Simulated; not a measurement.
## AlN: convergence and level of theory in optics

Settings are changed, step by step, from a base run on AlN.

Method: DFT, PBE, plane-wave PAW, default files, scalar-relativistic, independent-particle optical response without local fields.

### Step 1. The structure

It takes space group F-43m (No. 216, cubic). Conventional cell: a = 4.368 Å, b = 4.368 Å, c = 4.368 Å, α = 90.00°, β = 90.00°, γ = 90.00°. Nearest to Al lie 4 N at 1.89 Å. N has 4 Al at 1.89 Å nearest. Farther neighbours and most contacts between anions are not listed.

As a file:

```cif
data_structure
_symmetry_space_group_name_H-M 'P 1'
_symmetry_Int_Tables_number 1
_cell_length_a 3.0886
_cell_length_b 3.0886
_cell_length_c 3.0886
_cell_angle_alpha 60.000
_cell_angle_beta 60.000
_cell_angle_gamma 60.000
_cell_volume 20.83
loop_
_atom_site_label
_atom_site_type_symbol
_atom_site_fract_x
_atom_site_fract_y
_atom_site_fract_z
_atom_site_occupancy
Al1 Al 0.00000 0.00000 0.00000 1
N2 N 0.25000 0.25000 0.25000 1
```

### Step 2. Spectrum

With the density converged, the vertical transitions are summed over the zone.

Input file input.yaml:

```yaml
crystal:
  lattice:
    - [0.0, 2.1839935596, 2.1839935596]
    - [2.1839935596, 0.0, 2.1839935596]
    - [2.1839935596, 2.1839935596, 0.0]
  atoms:
    - { symbol: Al, position: [0.0, 0.0, 0.0] }
    - { symbol: "N", position: [0.25, 0.25, 0.25] }
kpoints:
  mp_grid: { grid: [9, 9, 9] }
scf:
  occupations: { method: fixed }
hamiltonian:
  xc: pbe
  pseudopotentials: { kind: paw }
output:
  optics:
    e_range: [0, 22]
    de: 0.05
    sigma: 0.1
    nscf_kmesh: { grid: [14, 14, 14] }
    bands: { spectra_wanted_up_to: 22 }
```

Started as:

```
dft run input.yaml --threads 4 --pin off --max-ram 8192MiB --backend cpu --events-out ev --progress --plain --runs-dir out
```

Numbers of over 12 decimals in the logs are rounded to 6 here.

Log:

```text
[...]
Crystal: 2 atoms, lattice volume = 20.835 Å³
Basis set: ecut = 420 eV, 411 PW (Γ)
Bands: 8, of which v1, the nominal top of the filled ones, is band 4 counted from 1 (3 counted from 0)
[...]
Space group: F-43m (ITA 216), of the structure as read, at distance tolerance 2.8e-5 Å
k-points: 35 of 729 (time reversal used)
[...]
preconditioner: auto → none  [insulator: Δε(μ)=3.511 eV  Ē_g=15.405 eV  n_scr=0 (ndim 8)  ℏωp=23.0 eV  f_vac=0.000  ε∞_Penn≈3.2]
[...]
SCF 1 converged in 6 iterations: F = -924.203489 eV  dr2 = 4.40e-12
[...]
SCF converged after 6 iterations
Free energy (F): -924.203489 eV
[...]
Fermi energy:    6.970758 eV
[...]
(head of the table of spectra)
# eps_inf(xx yy zz) = 4.726570 4.726570 4.726570
# eps_inf_bands = all
# eps_inf_summed_bands(xx yy zz) = 4.696904 4.696904 4.696904
# eps_inf_completed(xx yy zz) = 4.726570 4.726570 4.726570
# k_sum = mesh_cells
# eps2_relative_error = 0.0019
# eps_inf_relative_error = 0.0037
# f_sum_n_eff(xx yy zz) = 6.348217 6.348217 6.348217 of n_electrons = 8.000000
# f_sum_n_eff_momentum_only(xx yy zz) = 6.704080 6.704080 6.704080
# n_bands = 17
# n_bands_set_by = photon_energy
# valid_up_to_ev = 31.236452
# evaluated_top_ev = 50.000000
# all_electron_strengths = true
# band_completion = completed
# lanczos_steps = 8
# wanted_up_to_ev = 22.000000
# change_inside_cells = 0.0009 (estimated)
```

Run time: 1.4 s. Hardware: 4 threads of AMD EPYC 9R45, shared host; peak memory 0.53 GiB.

Numbers from this step:

- electronic dielectric constant ε∞, mean over x, y and z (by symmetry where fewer were run): 4.727
- absorption onset, first axis (α over 10⁴ cm⁻¹, or the direct gap if that lies higher): 4.186 eV
- main peak of Im epsilon, first axis: 8.000 eV
- least direct gap on the mesh: 4.186 eV
- bands summed: 17
- spectra valid up to: 31.24 eV
- program's estimate of the k-sum error in Im epsilon: 0.19 %
- electrons in the f-sum: 6.348

The Im ε, any direction has structure finer than the step of the table below, so its rows give means over 1 eV, whole bins alone (the curve runs from 0 to 22 eV). Peaks (eV: height): 8.0: 8.89, 9.8: 5.22, 11.2: 7.26, 12.8: 6.47.

Table of Im ε, any direction by photon energy; means over each step:

photon energy (eV), Im ε, any direction and a bar:
```
        3       0.00 
        4       0.13 #
        5       1.41 ######
        6       4.14 #################
        7       7.03 #############################
        8       7.35 ##############################
        9       3.42 ##############
       10       4.52 ##################
       11       5.74 #######################
       12       5.62 #######################
       13       5.03 #####################
       14       2.97 ############
       15       1.95 ########
       16       1.13 #####
       17       0.83 ###
       18       0.57 ##
       19       0.38 ##
       20       0.34 #
       21       0.30 #
```

### Step 3. Sum at the mesh points, 14×14×14

Without k·p interpolation the sum runs over the mesh points alone, as most programs do it; it is cheaper and noisier.

input.yaml, as its differences from that of step 2:

```diff
@@ -21,2 +21,3 @@
     nscf_kmesh: { grid: [14, 14, 14] }
+    kdotp_interpolation: "off"
     bands: { spectra_wanted_up_to: 22 }
```

Log:

```text
[...]
Crystal: 2 atoms, lattice volume = 20.835 Å³
Basis set: ecut = 420 eV, 411 PW (Γ)
Bands: 8, of which v1, the nominal top of the filled ones, is band 4 counted from 1 (3 counted from 0)
[...]
k-points: 35 of 729 (time reversal used)
[...]
SCF 1 converged in 6 iterations: F = -924.203489 eV  dr2 = 4.40e-12
[...]
SCF converged after 6 iterations
Free energy (F): -924.203489 eV
[...]
Fermi energy:    6.970758 eV
[...]
(head of the table of spectra)
# eps_inf(xx yy zz) = 4.726698 4.726698 4.726698
# eps_inf_bands = all
# eps_inf_summed_bands(xx yy zz) = 4.697032 4.697032 4.697032
# eps_inf_completed(xx yy zz) = 4.726698 4.726698 4.726698
# k_sum = mesh_points (output.optics.kdotp_interpolation: off)
# eps_inf_relative_error = 0.0029
# f_sum_n_eff(xx yy zz) = 6.348727 6.348727 6.348727 of n_electrons = 8.000000
# f_sum_n_eff_momentum_only(xx yy zz) = 6.704975 6.704975 6.704975
# n_bands = 17
# n_bands_set_by = photon_energy
# valid_up_to_ev = 31.884808
# evaluated_top_ev = 50.000000
# all_electron_strengths = true
# band_completion = completed
# lanczos_steps = 8
# wanted_up_to_ev = 22.000000
```

It took 1 s on 4 threads; peak memory 0.33 GiB.

Numbers from this step:

| Property | Result |
| --- | --- |
| spectra valid up to | 31.88 eV |
| electrons in the f-sum | 6.349 |

The sum runs over mesh points 0.18 Å⁻¹ apart with no interpolation, so peaks are partly noise of the mesh and static values carry its error.

The Im ε has structure finer than the step of the table below, so its rows give means over 0.5 eV, whole bins alone (the curve runs from 0 to 22 eV). Peaks (eV: height): base run 8.00: 8.89, 9.85: 5.22, 11.25: 7.26, 12.75: 6.47; sum at the mesh points, 14×14×14 7.30: 10.1, 7.75: 8.28, 8.05: 10.9, 11.00: 8.38, 11.30: 8.11, 12.20: 7.02, 12.60: 7.61.

The runs together. Table of Im ε by photon energy; means over each step:

```
photon energy (eV)  base run  sum at the mesh points, 14×14×14
               3.5         0                                 0
               4.0    0.0365                            0.0891
               4.5     0.579                             0.580
               5.0      1.19                              1.01
               5.5      2.90                              2.84
               6.0      4.13                              4.04
               6.5      5.43                              6.04
               7.0      7.36                              6.88
               7.5      7.65                              7.80
               8.0      8.19                              8.24
               8.5      4.34                              4.44
               9.0      2.87                              2.83
               9.5      4.64                              4.27
              10.0      4.70                              5.25
              10.5      4.33                              3.74
              11.0      5.85                              6.32
              11.5      5.90                              5.65
              12.0      5.70                              5.78
              12.5      5.97                              6.12
              13.0      5.19                              5.23
              13.5      3.35                              3.19
              14.0      2.96                              2.88
              14.5      2.76                              2.88
              15.0      1.88                              1.80
              15.5      1.33                              1.31
              16.0      1.12                              1.19
              16.5     0.982                             0.868
              17.0     0.821                             0.941
              17.5     0.714                             0.626
              18.0     0.567                             0.591
              18.5     0.419                             0.469
              19.0     0.376                             0.377
              19.5     0.373                             0.354
              20.0     0.344                             0.290
              20.5     0.314                             0.388
              21.0     0.307                             0.284
              21.5     0.272                             0.246
```

ε∞ stays at 4.73 and the least direct gap stays at 4.19 eV, in 72 % of the base run's time.

### Step 4. Norm-conserving files

The geometry of step 2 again, with the potentials and the cutoff changed.

Another family of potentials for the same physics.

This step: DFT, PBE, plane waves, norm-conserving files, scalar-relativistic, independent-particle optical response without local fields.

input.yaml, as its differences from that of step 3:

```diff
@@ -14,3 +14,3 @@
   xc: pbe
-  pseudopotentials: { kind: paw }
+  pseudopotentials: { kind: nc }
 output:
@@ -21,3 +21,2 @@
     nscf_kmesh: { grid: [14, 14, 14] }
-    kdotp_interpolation: "off"
     bands: { spectra_wanted_up_to: 22 }
```

The cutoff isn't typed and follows the default for these files.

Log:

```text
[...]
Crystal: 2 atoms, lattice volume = 20.835 Å³
Basis set: ecut = 1240 eV, 2085 PW (Γ)
Bands: 8, of which v1, the nominal top of the filled ones, is band 4 counted from 1 (3 counted from 0)
[...]
k-points: 35 of 729 (time reversal used)
[...]
SCF 1 converged in 7 iterations: F = -464.517823 eV  dr2 = 2.41e-10
[...]
SCF converged after 7 iterations
Free energy (F): -464.517823 eV
[...]
Fermi energy:    6.949322 eV
[...]
(head of the table of spectra)
# eps_inf(xx yy zz) = 4.718121 4.718121 4.718121
# eps_inf_bands = all
# eps_inf_summed_bands(xx yy zz) = 4.690748 4.690748 4.690748
# eps_inf_completed(xx yy zz) = 4.718121 4.718121 4.718121
# k_sum = mesh_cells
# eps2_relative_error = 0.0019
# eps_inf_relative_error = 0.0037
# f_sum_n_eff(xx yy zz) = 6.284869 6.284869 6.284869 of n_electrons = 8.000000
# f_sum_n_eff_momentum_only(xx yy zz) = 7.152766 7.152766 7.152766
# n_bands = 17
# n_bands_set_by = photon_energy
# valid_up_to_ev = 31.263597
# evaluated_top_ev = 50.100000
# band_completion = completed
# lanczos_steps = 14
# wanted_up_to_ev = 22.000000
# change_inside_cells = 0.0009 (estimated)
```

Run time: 2.4 s. Hardware: 4 threads; peak memory 0.59 GiB.

Read-outs, printed or worked out from the files:

| Property | Result |
| --- | --- |
| electronic dielectric constant ε∞, mean over x, y and z (by symmetry where fewer were run) | 4.718 |
| absorption onset, first axis (α over 10⁴ cm⁻¹, or the direct gap if that lies higher) | 4.187 eV |
| main peak of Im epsilon, first axis | 8.001 eV |
| least direct gap on the mesh | 4.187 eV |
| spectra valid up to | 31.26 eV |
| electrons in the f-sum | 6.285 |

The Im ε has structure finer than the step of the table below, so its rows give means over 1 eV, whole bins alone (the curve runs from 0 to 22 eV). Peaks (eV: height): base run 8.0: 8.89, 9.8: 5.22, 11.2: 7.26, 12.8: 6.47; norm-conserving files 8.0: 8.88, 9.8: 5.22, 11.2: 7.27, 12.7: 6.52.

The runs together. The Im ε by photon energy; means over each step:

```
photon energy (eV)  base run  norm-conserving files
                 3         0                      0
                 4     0.132                  0.131
                 5      1.41                   1.41
                 6      4.14                   4.15
                 7      7.03                   7.04
                 8      7.35                   7.37
                 9      3.42                   3.42
                10      4.52                   4.54
                11      5.74                   5.73
                12      5.62                   5.59
                13      5.03                   4.99
                14      2.97                   2.92
                15      1.95                   1.93
                16      1.13                   1.12
                17     0.826                  0.818
                18     0.568                  0.570
                19     0.382                  0.378
                20     0.342                  0.339
                21     0.302                  0.301
```

ε∞ hardly moves (4.727 to 4.718), the least direct gap stays at 4.19 eV, the onset stays at 4.19 eV and the main peak stays at 8.00 eV, at 1.7 times the base run's time.

### Step 5. The ladder

Times are for 4 threads of AMD EPYC 9R45, shared host. Results by setting:

```
no.                                                 run  electronic dielectric constant ε∞, mean over x, y and z (by symmetry where fewer were run)  least direct gap on the mesh (eV)   time  memory (GiB)
  1                                            spectrum                                                                                       4.727                              4.186  1.4 s          0.53
  2  sum at the mesh points, 14×14×14 (k not converged)                                                                                       4.727                              4.186    1 s          0.33
  3                               norm-conserving files                                                                                       4.718                              4.187  2.4 s          0.59
```

### Step 6. Summary of results

```json
{
  "electronic dielectric constant ε∞, mean over x, y and z (by symmetry where fewer were run) (independent particles)": "4.73",
  "absorption onset, first axis (α over 10⁴ cm⁻¹, or the direct gap if that lies higher)": "4.19 eV",
  "main peak of Im epsilon, first axis": "8.00 eV"
}
```

What this shows: ε∞ changes by under 1 % in “norm-conserving files” and “sum at the mesh points, 14×14×14”. Absorption passes 10⁴ cm⁻¹ from the direct gap on, 4.19 eV, in the ultraviolet, so the visible is passed. Excitons and phonon-assisted transitions are missing, and so are local fields; PBE gaps are as a rule too small, which pulls the onset down and ε∞ up. In the base run ε includes the program's bounded estimate of what the bands above those summed add.

[Logs are printed without paths, hosts, clocks, repeated set-up lines and the standing remarks that a program may print on its own settings, such as how far it seeks lower states.]

[Hosts, paths, dates, database ids (printed as entryN), source tags and the programs' standing remarks are cut or masked in the printed files.]
